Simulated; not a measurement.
**Charge state −1 of V_B in BP (F-43m)**

Aim: the structure, spin and electronic states of V_B in BP (F-43m) with charge −1. The model is a cell of 54 host atoms with 1 B taken out.

Program: an electronic-structure code. Level of theory: plane-wave PAW DFT, r2SCAN; relaxation and single points of a defect supercell at fixed charge in a uniform background. Results are calculated unless marked as measured.

## Step 1: Starting point

The cell holds 53 atoms: 26 B and 27 P. Cell: a = 9.767 Å, b = 9.767 Å, c = 9.767 Å, α = 60.0°, β = 60.0°, γ = 60.0°. It derives from BP (space group F-43m). Nearest the centre at fractional (0.667, 0.333, 0.667): P40 at 1.99 Å, P22 at 1.99 Å, P24 at 1.99 Å, P28 at 1.99 Å, B9 at 3.26 Å, B25 at 3.26 Å, B29 at 3.26 Å, B5 at 3.26 Å. The cell carries charge −1.

The host's dielectric constants go in as inputs: 9.31 for the electrons alone, 9.42 with the ions, computed on the host (DFPT, PBEsol, on the r2SCAN cell), and a cell off the functional's own equilibrium shifts the ionic part.

The relaxed host is scaled by +1.5 % along all axes; the dielectric constants are those of the unstrained host.

The cell's shortest repeat is 9.8 Å.

## Step 2: Geometry, r2SCAN

Random displacements of about 0.05 Å break the site symmetry at the start, so that the relaxation can reach a distorted minimum if there is one. Forces are taken on a 2×2×2 shifted mesh. The cell holds 1 electron more than the neutral one, with a uniform background that keeps it neutral on the whole.

File qm1.relax/input.yaml:

```yaml
crystal:
  lattice:
    - [0.0, 6.90662457, 6.90662457]
    - [6.90662457, 0.0, 6.90662457]
    - [6.90662457, 6.90662457, 0.0]
  atoms:
    - { symbol: B, position: [0.0, 0.0, 0.0] }
    - { symbol: P, position: [0.25, 0.25, 0.25] }
    - { symbol: B, position: [0.0, 0.0, 0.33333333] }
    - { symbol: P, position: [0.25, 0.25, 0.58333333] }
    - { symbol: B, position: [0.0, 0.0, 0.66666667] }
    - { symbol: P, position: [0.25, 0.25, 0.91666667] }
    - { symbol: B, position: [0.0, 0.33333333, 0.0] }
    - { symbol: P, position: [0.25, 0.58333333, 0.25] }
    - { symbol: B, position: [0.0, 0.33333333, 0.33333333] }
    - { symbol: P, position: [0.25, 0.58333333, 0.58333333] }
    - { symbol: B, position: [0.0, 0.33333333, 0.66666667] }
    - { symbol: P, position: [0.25, 0.58333333, 0.91666667] }
    - { symbol: B, position: [0.0, 0.66666667, 0.0] }
    - { symbol: P, position: [0.25, 0.91666667, 0.25] }
    - { symbol: B, position: [0.0, 0.66666667, 0.33333333] }
    - { symbol: P, position: [0.25, 0.91666667, 0.58333333] }
    - { symbol: B, position: [0.0, 0.66666667, 0.66666667] }
    - { symbol: P, position: [0.25, 0.91666667, 0.91666667] }
    - { symbol: B, position: [0.33333333, 0.0, 0.0] }
    - { symbol: P, position: [0.58333333, 0.25, 0.25] }
    - { symbol: B, position: [0.33333333, 0.0, 0.33333333] }
    - { symbol: P, position: [0.58333333, 0.25, 0.58333333] }
    - { symbol: B, position: [0.33333333, 0.0, 0.66666667] }
    - { symbol: P, position: [0.58333333, 0.25, 0.91666667] }
    - { symbol: B, position: [0.33333333, 0.33333333, 0.0] }
    - { symbol: P, position: [0.58333333, 0.58333333, 0.25] }
    - { symbol: B, position: [0.33333333, 0.33333333, 0.33333333] }
    - { symbol: P, position: [0.58333333, 0.58333333, 0.58333333] }
    - { symbol: B, position: [0.33333333, 0.33333333, 0.66666667] }
    - { symbol: P, position: [0.58333333, 0.58333333, 0.91666667] }
    - { symbol: B, position: [0.33333333, 0.66666667, 0.0] }
    - { symbol: P, position: [0.58333333, 0.91666667, 0.25] }
    - { symbol: B, position: [0.33333333, 0.66666667, 0.33333333] }
    - { symbol: P, position: [0.58333333, 0.91666667, 0.58333333] }
    - { symbol: B, position: [0.33333333, 0.66666667, 0.66666667] }
    - { symbol: P, position: [0.58333333, 0.91666667, 0.91666667] }
    - { symbol: B, position: [0.66666667, 0.0, 0.0] }
    - { symbol: P, position: [0.91666667, 0.25, 0.25] }
    - { symbol: B, position: [0.66666667, 0.0, 0.33333333] }
    - { symbol: P, position: [0.91666667, 0.25, 0.58333333] }
    - { symbol: B, position: [0.66666667, 0.0, 0.66666667] }
    - { symbol: P, position: [0.91666667, 0.25, 0.91666667] }
    - { symbol: B, position: [0.66666667, 0.33333333, 0.0] }
    - { symbol: P, position: [0.91666667, 0.58333333, 0.25] }
    - { symbol: B, position: [0.66666667, 0.33333333, 0.33333333] }
    - { symbol: P, position: [0.91666667, 0.58333333, 0.58333333] }
    - { symbol: P, position: [0.91666667, 0.58333333, 0.91666667] }
    - { symbol: B, position: [0.66666667, 0.66666667, 0.0] }
    - { symbol: P, position: [0.91666667, 0.91666667, 0.25] }
    - { symbol: B, position: [0.66666667, 0.66666667, 0.33333333] }
    - { symbol: P, position: [0.91666667, 0.91666667, 0.58333333] }
    - { symbol: B, position: [0.66666667, 0.66666667, 0.66666667] }
    - { symbol: P, position: [0.91666667, 0.91666667, 0.91666667] }
  host:
    repeats: [3, 3, 3]
    atoms:
      - { symbol: B, position: [0.0, 0.0, 0.0] }
      - { symbol: P, position: [0.75, 0.75, 0.75] }
total_charge: -1
basis:
  ecutwfc: 500
  xc_grid: 2
hamiltonian:
  xc: r2scan
  pseudopotentials: { kind: paw, paw: { folder: soft_1 } }
kpoints:
  mp_grid: { grid: [2, 2, 2], shift: [0.5, 0.5, 0.5] }
scf:
  occupations: { method: fixed }
  max_iter: 100
output:
  forces: true
  charged_corrections:
    epsilon: 9.31
    static_epsilon: 9.42
    defect_position: [0.666667, 0.333333, 0.666667]
relax:
  f_tol: 0.02
  max_steps: 80
  random_displacement: { amplitude: 0.05, seed: 6615 }
checkpoint:
  write: "../qm1.relax.run"
  compress: false
  write_wavefunctions: true
  write_every: 100000
```

Command:

```bash
$ dft run input.yaml --threads 4 --pin off --max-ram 7536MiB --backend cpu --events-out ev --progress --plain --runs-dir out
```

Numbers of over 12 decimals in the logs are rounded to 6 here.

Log:

```text
[... repeated set-up lines and file paths are left out, and long positions are rounded to six places ...]
Engine: dft, aarch64-unknown-linux-gnu
Pseudopotentials: kind: paw
Pseudopotential: B, paw, valence charge 3, recommended cutoff 500 eV (meta_gga), soft_1/B.paw
Pseudopotential: P, paw, valence charge 5, recommended cutoff 500 eV (meta_gga), soft_1/P.paw
Functional definition: r2SCAN
  parameter k0 = 0.174
  parameter k1 = 0.065
  parameter a1 = 4.9479
  exchange = r2scan_x(k0 = k0, k1 = k1, a1 = a1)
  correlation = r2scan_c
Crystal: 53 atoms, lattice volume = 658.912 Å³
Basis set: ecut = 500 eV, 16625 PW (Γ), exchange–correlation on 144×144×144 points (8 copies of the dense FFT grid, shifted against one another)
Bands: 160, of which v1, the nominal top of the filled ones, is band 107 counted from 1 (106 counted from 0)
Symmetry: 1 space group operations
k-points: 4 of 8 (time reversal used)
Non-local potential: B, projectors of the file, l = 0: 2, l = 1: 2, l = 2: 1
Non-local potential: P, projectors of the file, l = 0: 2, l = 1: 2, l = 2: 1
PAW form: soft (Blöchl's): semilocal exchange-correlation on the pseudo side does not see the compensation charge
PAW frozen core: B, regenerated for the run's functional (the file was generated under x = pbe(κ = 0.804, μ = 0.219515), c = pbe(β = 0.066725))
PAW frozen core: P, regenerated for the run's functional (the file was generated under x = pbe(κ = 0.804, μ = 0.219515), c = pbe(β = 0.066725))
PAW one-centre angular grid: B, 302 points (default); XC on 223 of its mesh's 2233 points in the sphere
PAW one-centre angular grid: P, 302 points (default); XC on 160 Gauss nodes
Initial density: superposition of atomic densities (chi_scale 0.1, normalization cell, long waves kept (reshape's long-wave potential 0.02 eV rms))
Initial wavefunctions: pseudopotential atomic-orbital guess
Functional: x = r2scan, c = r2scan; τ floored in thin density (d = 2e-4 eV/Å³)
SCF iter   1: F=—  HF=-24587.408976 eV  |F-HF|=—  |Δ(HF+E_count)|=         —  Δρ=7.83e-2  dr2=4.42e1  dr2_τ=4.94e0  ethr=3.10e-3  ⟨swp⟩=5.0  Hψ=2316  notcnv=0  defer=199
preconditioner: auto → Resta (q_TF=auto, 2.262 Å⁻¹)  ε∞=4.5  [insulator: Δε(μ)=0.143 eV  Ē_g=11.285 eV  n_scr=136 (ndim 8)  ℏωp=21.2 eV  f_vac=0.000  ε∞_Penn≈4.5]
SCF iter   2: F=—  HF=-24579.580488 eV  |F-HF|=—  |Δ(HF+E_count)|=    7.83e0  Δρ=3.94e-2  dr2=1.03e1  dr2_τ=2.24e-1  ethr=3.10e-3  ⟨swp⟩=3.0  Hψ=1124  notcnv=0  defer=202
SCF iter   3: F=—  HF=-24579.471310 eV  |F-HF|=—  |Δ(HF+E_count)|=   1.09e-1  Δρ=1.59e-2  dr2=4.01e0  dr2_τ=8.14e-2  ethr=3.10e-3  ⟨swp⟩=3.0  Hψ=807  notcnv=0  defer=203
SCF iter   4: F=—  HF=-24578.814280 eV  |F-HF|=—  |Δ(HF+E_count)|=   6.57e-1  Δρ=7.44e-3  dr2=7.73e-1  dr2_τ=6.42e-3  ethr=1.88e-3  ⟨swp⟩=2.8  Hψ=693  notcnv=0  defer=202
SCF iter   5: F=—  HF=-24579.064786 eV  |F-HF|=—  |Δ(HF+E_count)|=   2.51e-1  Δρ=1.10e-2  dr2=2.43e0  dr2_τ=2.12e-2  ethr=3.61e-4  ⟨swp⟩=4.0  Hψ=808  notcnv=0  defer=204  recentre
SCF iter   6: F=—  HF=-24578.753964 eV  |F-HF|=—  |Δ(HF+E_count)|=   3.11e-1  Δρ=3.00e-3  dr2=1.24e-1  dr2_τ=8.45e-4  ethr=3.61e-4  ⟨swp⟩=3.0  Hψ=793  notcnv=0  defer=204
SCF iter   7: F=—  HF=-24578.754726 eV  |F-HF|=—  |Δ(HF+E_count)|=   7.62e-4  Δρ=1.66e-3  dr2=4.33e-2  dr2_τ=5.44e-4  ethr=5.79e-5  ⟨swp⟩=2.0  Hψ=548  notcnv=0  defer=204
SCF iter   8: F=—  HF=-24578.755872 eV  |F-HF|=—  |Δ(HF+E_count)|=   1.15e-3  Δρ=1.12e-3  dr2=2.30e-2  dr2_τ=3.76e-4  ethr=2.02e-5  ⟨swp⟩=3.0  Hψ=609  notcnv=0  defer=204
SCF iter   9: F=—  HF=-24578.755701 eV  |F-HF|=—  |Δ(HF+E_count)|=   1.70e-4  Δρ=9.37e-4  dr2=1.59e-2  dr2_τ=6.08e-5  ethr=1.08e-5  ⟨swp⟩=2.0  Hψ=501  notcnv=0  defer=204
SCF iter  10: F=—  HF=-24578.755444 eV  |F-HF|=—  |Δ(HF+E_count)|=   2.57e-4  Δρ=6.85e-4  dr2=8.79e-3  dr2_τ=3.43e-5  ethr=7.43e-6  ⟨swp⟩=1.0  Hψ=509  notcnv=0  defer=204
SCF iter  11: F=—  HF=-24578.755039 eV  |F-HF|=—  |Δ(HF+E_count)|=   4.05e-4  Δρ=4.98e-4  dr2=4.63e-3  dr2_τ=4.62e-5  ethr=4.11e-6  ⟨swp⟩=2.0  Hψ=621  notcnv=0  defer=204
SCF iter  12: F=—  HF=-24578.754908 eV  |F-HF|=—  |Δ(HF+E_count)|=   1.32e-4  Δρ=1.90e-4  dr2=6.63e-4  dr2_τ=1.16e-6  ethr=2.16e-6  ⟨swp⟩=1.2  Hψ=517  notcnv=0  defer=204
SCF iter  13: F=-24578.754879 eV  HF=-24578.754884 eV  |F-HF|=4.53e-6  |Δ(HF+E_count)|=   2.38e-5  Δρ=1.99e-5  dr2=6.47e-6  dr2_τ=1.65e-7  ethr=4.67e-9  ⟨swp⟩=5.0  Hψ=2054  notcnv=0
SCF 1 converged in 13 iterations: F = -24578.754879 eV  dr2 = 6.47e-6
  greatest PAW one-centre occupation: 0.778 electrons in one spin orbital (limit 2), on the P atom at site 23 (counted from 0), in its partial waves of l = 0
relax step   1: F+E_penalty+E_count = -24578.75487940 eV  Δ(F+E_penalty+E_count) = +0.000e0 eV  max|allowed force component| = 1.707e0 eV/Å  Δτ_max = 0.0000 Å  (13 SCF iters, dr2 threshold 1.00e-5 eV, accepted)
[... the SCF cycles and remarks between the steps are left out from here to the last step ...]
relax step   2: F+E_penalty+E_count = -24579.78482185 eV  Δ(F+E_penalty+E_count) = -1.030e0 eV  max|allowed force component| = 7.300e-1 eV/Å  Δτ_max = 0.0958 Å  (7 SCF iters, dr2 threshold 1.00e-4 eV, accepted)
relax step   3: F+E_penalty+E_count = -24580.11133937 eV  Δ(F+E_penalty+E_count) = -3.265e-1 eV  max|allowed force component| = 2.069e-1 eV/Å  Δτ_max = 0.0504 Å  (6 SCF iters, dr2 threshold 3.33e-5 eV, accepted)
relax step   4: F+E_penalty+E_count = -24580.06511397 eV  Δ(F+E_penalty+E_count) = +4.623e-2 eV  max|allowed force component| = 5.483e-1 eV/Å  Δτ_max = 0.0753 Å  (7 SCF iters, dr2 threshold 3.44e-6 eV, rejected (line search))
relax step   5: F+E_penalty+E_count = -24580.11984898 eV  Δ(F+E_penalty+E_count) = -8.510e-3 eV  max|allowed force component| = 1.527e-2 eV/Å  Δτ_max = 0.0228 Å  (9 SCF iters, accepted)
relax step   6: F+E_penalty+E_count = -24580.11993829 eV  Δ(F+E_penalty+E_count) = -8.932e-5 eV  max|allowed force component| = 6.472e-3 eV/Å  Δτ_max = 0.0013 Å  (5 SCF iters, accepted)
SCF iter   1: F=—  HF=-24580.120179 eV  |F-HF|=—  |Δ(HF+E_count)|=         —  Δρ=9.82e-5  dr2=1.49e-4  dr2_τ=8.00e-6  ethr=3.30e-7  ⟨swp⟩=4.0  Hψ=1267  notcnv=0  defer=204
SCF iter   2: F=—  HF=-24580.120175 eV  |F-HF|=—  |Δ(HF+E_count)|=   4.46e-6  Δρ=6.69e-5  dr2=8.28e-5  dr2_τ=2.16e-6  ethr=6.95e-8  ⟨swp⟩=2.0  Hψ=721  notcnv=0  defer=204
SCF iter   3: F=—  HF=-24580.119966 eV  |F-HF|=—  |Δ(HF+E_count)|=   2.08e-4  Δρ=2.40e-5  dr2=3.25e-6  dr2_τ=3.75e-8  ethr=3.87e-8  ⟨swp⟩=2.0  Hψ=526  notcnv=0  defer=204
SCF iter   4: F=—  HF=-24580.119966 eV  |F-HF|=—  |Δ(HF+E_count)|=   1.14e-7  Δρ=9.93e-6  dr2=1.40e-6  dr2_τ=3.08e-8  ethr=1.52e-9  ⟨swp⟩=2.0  Hψ=742  notcnv=0  defer=204
SCF iter   5: F=-24580.119966 eV  HF=-24580.119966 eV  |F-HF|=3.97e-10  |Δ(HF+E_count)|=   4.91e-8  Δρ=2.73e-6  dr2=5.32e-8  dr2_τ=8.61e-10  ethr=4.67e-11  ⟨swp⟩=3.5  Hψ=2303  notcnv=0
SCF 7 converged in 5 iterations: F = -24580.119966 eV  dr2 = 5.32e-8
relax step   7: F+E_penalty+E_count = -24580.11996598 eV  Δ(F+E_penalty+E_count) = -2.768e-5 eV  max|allowed force component| = 3.653e-3 eV/Å  Δτ_max = 0.0011 Å  (5 SCF iters, accepted)
NSCF: frozen V_eff on 4 k-points
the band table was solved once a step of the walk had ended and its energy, with any forces and stress, was formed, with the checks that follow a solve (3947 applications of the Hamiltonian). They found nothing against the state; [...]
iter 1 solved again at ethr=2.49e-11 eV; its pass at ethr=3.10e-3 eV (dr2=5.32e-8 eV) is discarded
SCF iter   1: F=—  HF=-24580.119966 eV  |F-HF|=—  |Δ(HF+E_count)|=         —  Δρ=2.73e-6  dr2=5.33e-8  dr2_τ=8.61e-10  ethr=2.49e-11  ⟨swp⟩=1.0  Hψ=1776  notcnv=0
SCF iter   2: F=-24580.119966 eV  HF=-24580.119966 eV  |F-HF|=2.38e-9  |Δ(HF+E_count)|=   1.10e-8  Δρ=1.85e-6  dr2=2.43e-8  dr2_τ=4.15e-10  ethr=2.49e-11  ⟨swp⟩=4.0  Hψ=1607  notcnv=0
SCF 8 converged in 2 iterations: F = -24580.119966 eV  dr2 = 2.43e-8
NSCF: frozen V_eff on 4 k-points
the band table was solved once a step of the walk had ended and its energy, with any forces and stress, was formed, with the checks that follow a solve (2488 applications of the Hamiltonian). They found nothing against the state; [...]
SCF converged after 2 iterations
Free energy (F): -24580.119966 eV
Harris-Foulkes:  -24580.119966 eV  (|F-HF|=2.38e-9)
Internal energy: -24580.119966 eV  (E = F + TS)
E sigma→0 (E₀):  -24580.119966 eV
Fermi energy:    9.235643 eV
--- Per-component energies (eV) ---
  E_band       = 393.763934
  E_kinetic    = 3159.288140
  E_local      = -1780.189366  (includes V_loc(G=0)·N_el)
  E_nonlocal   = 1042.060613
  E_hartree    = 497.675944
  E_xc         = -2694.622723
  E_vxc        = -2881.975039  (∫ρ·V_xc dr)
  E_paw        = -17350.380753  (= ΣΔE_a)
  E_vpaw       = -271.909573  (= ΣTr[D̂ρ^β])
  E_aug_tail   = 0.000002  (compensation charges beyond the density's cutoff)
  E_vtau       = 131.137275  (kinetic-family band-sum trace: ∫τ·v_τ [+ j·A + Jᵃ·Aᵃ] dr)
  E_ewald      = -7451.019585
  E_core_change = -2.932238  (= ΣΔE_core)
  E_smearing   = -0.000000  (= −TS)
  E_closure    = 0.000000  (closes the sum)
  E_deformation_potential = -15.330635  (in the stress; not in F)
  Σ components = -24580.119966   (vs F -24580.119966, Δ=0.00e0)
--- Forces (eV/Å), atoms counted from 1 ---
  atom   1  B     -0.00022645    -0.00012737     0.00011206
  atom   2  P     -0.00103376     0.00183291     0.00127674
  [... 2 atoms left out ...]
  atom   5  B      0.00179816    -0.00200510    -0.00244366
  [... 5 atoms left out ...]
  atom  11  B     -0.00024803    -0.00034123    -0.00005252
  [... 10 atoms left out ...]
  atom  22  P      0.00142314     0.00026027    -0.00189534
  [... 1 atom left out ...]
  atom  24  P     -0.00368020     0.00152205    -0.00165088
  atom  25  B     -0.00007840    -0.00152420    -0.00054571
  [... 2 atoms left out ...]
  atom  28  P     -0.00224051     0.00114005     0.00385585
  [... 8 atoms left out ...]
  atom  37  B      0.00282906     0.00083382    -0.00117482
  [... 2 atoms left out ...]
  atom  40  P      0.00245126     0.00138226     0.00247902
  [... 2 atoms left out ...]
  atom  43  B      0.00090276     0.00047634     0.00148568
  [... 8 atoms left out ...]
  atom  52  B     -0.00003280    -0.00147507    -0.00065081
  [... 1 atom left out ...]
  max |Σ_I F_I| component: 2.84e-3 eV/Å
--- Charged-cell corrections in eV (Makov–Payne, q = -1.000 e, ε = 9.420) ---
  F (periodic)     = -24580.119966  (uncorrected; the corrections below are reported, never added to it)
  E_corr1          = +0.253689  (monopole, q²α_M/2εL)
  F Makov-Payne    = -24579.866277  (F + E_corr1; no measured alignment; for a localised charge, not one spread in a band: unchecked)
  no potential alignment in this run, which stands beside a crystal: run the host's input off dft write-host-input, and read the two finished runs by dft place-levels (neither reads a slab, a wire or a sheet, whose cell leaves a vacuum)
--- Band table (eV) ---
  k-point 0: bands = ["-7.2860", "-6.3012", "-5.7042", "-5.6954", [... 152 left out ...] "14.6105", "14.6530", "14.6791", "14.8962"]
  k-point 1: bands = ["-6.9669", "-6.6153", "-6.3015", "-5.9949", [... 152 left out ...] "14.6185", "14.6258", "14.7286", "14.8666"]
  [... further k-points left out ...]
--- Relaxed structure (7 steps of the walk, 6 accepted, 0 SCFs on fresh bases) ---
  F+E_penalty+E_count = -24580.11996598 eV   max|allowed force component| = 3.653e-3 eV/Å
  atoms:
    - { symbol: B, position: [0.000222, -0.000857, 0.001665] }
    - { symbol: P, position: [0.249905, 0.249205, 0.251616] }
    [... 2 atoms left out ...]
    - { symbol: B, position: [0.000575, -0.001002, 0.668568] }
    [... 5 atoms left out ...]
    - { symbol: B, position: [0.000583, 0.330735, 0.668416] }
    [... 10 atoms left out ...]
    - { symbol: P, position: [0.581601, 0.255428, 0.580381] }
    [... 1 atom left out ...]
    - { symbol: P, position: [0.589276, 0.247959, 0.919719] }
    - { symbol: B, position: [0.338219, 0.332862, -0.002910] }
    [... 2 atoms left out ...]
    - { symbol: P, position: [0.578294, 0.585026, 0.582769] }
    [... 8 atoms left out ...]
    - { symbol: B, position: [0.667605, 0.000956, 0.000155] }
    [... 2 atoms left out ...]
    - { symbol: P, position: [0.918159, 0.244679, 0.590946] }
    [... 2 atoms left out ...]
    - { symbol: B, position: [0.666858, 0.331612, 0.002959] }
    [... 8 atoms left out ...]
    - { symbol: B, position: [0.664175, 0.665197, 0.666329] }
    [... 1 atom left out ...]
```

Elapsed: 3.4 min, on 4 threads of Arm Neoverse V1, shared host; peak memory 3 GiB.

Step by step:

| step | energy less that of the first step (eV) | largest force component (eV/Å) |
| --- | --- | --- |
| 1 | 0.0000 | 1.7072 |
| 2 | -1.0299 | 0.7300 |
| 3 | -1.3565 | 0.2069 |
| 4 | -1.3102 | 0.5483 |
| 5 | -1.3650 | 0.0153 |
| 6 | -1.3651 | 0.0065 |
| 7 | -1.3651 | 0.0037 |

Relaxation step 4 was tried and not accepted.

The atoms that moved most (Å, from the sites as typed, ahead of the random displacement, the mean shift of all atoms taken out):

| atom | dx | dy | dz | length |
| --- | --- | --- | --- | --- |
| P24 | 0.002 | 0.057 | 0.032 | 0.065 |
| P40 | 0.011 | 0.058 | -0.022 | 0.063 |
| P22 | 0.012 | -0.038 | 0.030 | 0.050 |
| P28 | 0.003 | -0.044 | -0.018 | 0.048 |
| B25 | -0.029 | 0.008 | 0.035 | 0.046 |
| B9 | 0.029 | 0.009 | -0.034 | 0.046 |
| B41 | 0.015 | -0.029 | 0.021 | 0.038 |
| B52 | -0.018 | -0.025 | -0.022 | 0.038 |

The largest force component ends at 0.0037 eV/Å, within the tolerance of 0.02 eV/Å. The energy fell by 1.37 eV, counted from the randomly displaced start.

The atoms nearest to the centre after the run:

| atom | distance (Å) |
| --- | --- |
| P22 | 1.988 |
| P40 | 2.007 |
| P28 | 2.008 |
| P24 | 2.019 |
| B9 | 3.204 |
| B25 | 3.218 |
| B52 | 3.228 |
| B41 | 3.231 |
| B50 | 3.245 |
| B37 | 3.252 |
| B29 | 3.256 |
| B11 | 3.257 |
| B45 | 3.260 |
| B5 | 3.264 |
| B35 | 3.264 |
| B43 | 3.277 |

(Part 1 of 2 ends here.)

[Logs are printed without paths, hosts, clocks, repeated set-up lines and the standing remarks that a program may print on its own settings, such as how far it seeks lower states.]

[Hosts, paths, dates, database ids (printed as entryN), source tags and the programs' standing remarks are cut or masked in the printed files.]

[A defect's name tells the site on which it was built; relaxed atoms can leave that site.]

[For some hosts the program warned that the k-mesh of the response run may be too coarse for force constants and the static dielectric constant; such warnings are not shown here.]
